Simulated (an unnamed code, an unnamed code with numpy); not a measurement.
# BAs: Seebeck coefficient, 300 K against p-type doping, fitted and tested on a withheld row

System: BAs, 1 B and 1 As in the cell, space group F-43m. Cell as run: a = 3.378, b = 3.378, c = 3.378 Å, angles 60.0, 60.0, 60.0°, 2 atoms. From the study “Band extrema and thermoelectric coefficients of BAs”.

Method: DFT LDA, scalar-relativistic, plane waves, norm-conserving pseudopotentials (unnamed code). Settings shared by all rows: cutoff 1088.46 eV, Gaussian occupations. The valence top is 3-fold degenerate, so holes have several branches whose masses depend on direction. Spin–orbit coupling, left out here, would split a branch off, which lowers the hole density of states and the p-type Seebeck coefficient. At 300 K and 1e18 cm⁻³ the holes give a Lorenz number of 2.42e-8 V²/K², against 1.86e-8 for one parabolic band: non-parabolic or further bands raise it, and so does an edge that the interpolation resolves poorly, so the value is rough. Semilocal functionals usually give gaps that are too small, and light masses that are too light along with them. Spin–orbit coupling is left out, which can shift and split bands of the heavier elements.

Boltzmann transport in rigid bands with a constant relaxation time, without phonon drag. Mean of the diagonal.

Results; the value marked ? is withheld:

```tsv
p-type doping (cm⁻³)	Seebeck coefficient, 300 K (μV/K)
1.000e17	675.8
1.000e18	477.9
3.000e18	?
1.000e19	285.6
1.000e20	140.1
3.000e20	77.2
1.000e21	28.9
```

Q: Choose a law, fit it, and give the withheld Seebeck coefficient, 300 K (p-type doping = 3.000e18 cm⁻³).

**Law.** For a non-degenerate semiconductor the Seebeck coefficient moves by (k/e) ln 10 = 198 μV/K for each decade of carriers, a straight line in log10 n. Only rows with |S| over 200 μV/K (a picked bound, near the onset of degeneracy) and past any maximum of |S| are used. In symbols, S = c0 + c1 log10 n, with Seebeck coefficient, 300 K in μV/K.

**Fit.** Least squares on 3 rows: the means are 18 for log10 n and 479.767 for the value; the sums about the means are Sxx = 2 and Sxy = -390.2. So c1 = Sxy/Sxx = -195.1 and c0 = 479.767 − c1 × 18 = 3991.57.

```tsv
p-type doping (cm⁻³)	log10 n	computed	fit	computed − fit
1.000e17	17	675.8	674.87	0.93
1.000e18	18	477.9	479.77	-1.87
1.000e19	19	285.6	284.67	0.93
```

The slope is -195 μV/K a decade, 98 % of the non-degenerate 198.

**Prediction.** At p-type doping = 3.000e18 cm⁻³, log10 n = 18.477, so the law predicts 386.71 μV/K. The computed value is 384.5 μV/K, 2.21 below the prediction (0.6 % of it). The row lies between fitted rows, so this is an interpolation.

Measured cost of this study's runs, whether or not they are used above (unnamed code, LDA, BAs, 2 atoms, cutoff 1088.5 eV), all on 4 threads of Arm Neoverse V1, shared host:

| run | k-mesh | dense mesh | runs | wall time |
| --- | --- | --- | --- | --- |
| SCF | 6×6×6 | – | 1 | 1.1 s |
| SCF | 10×10×10 | – | 1 | 1.8 s |
| SCF, dense-mesh levels and bands, from a saved state | 10×10×10 | 18×18×18 | 1 | 7.1 s |
| SCF and states at listed k-points, from a saved state | 10×10×10 | – | 3 | 2.1 to 4.4 s each |

Each time is that of one step. Some steps read the files of earlier runs, which need not all be listed here.

[Launcher and loader lines and one remark on files are left out of these logs.]

[Logs are printed without paths, hosts, clocks, repeated set-up lines and the standing remarks that a program may print on its own settings, such as how far it seeks lower states.]

[Hosts, paths, dates, database ids (printed as entryN), source tags and the programs' standing remarks are cut or masked in the printed files.]
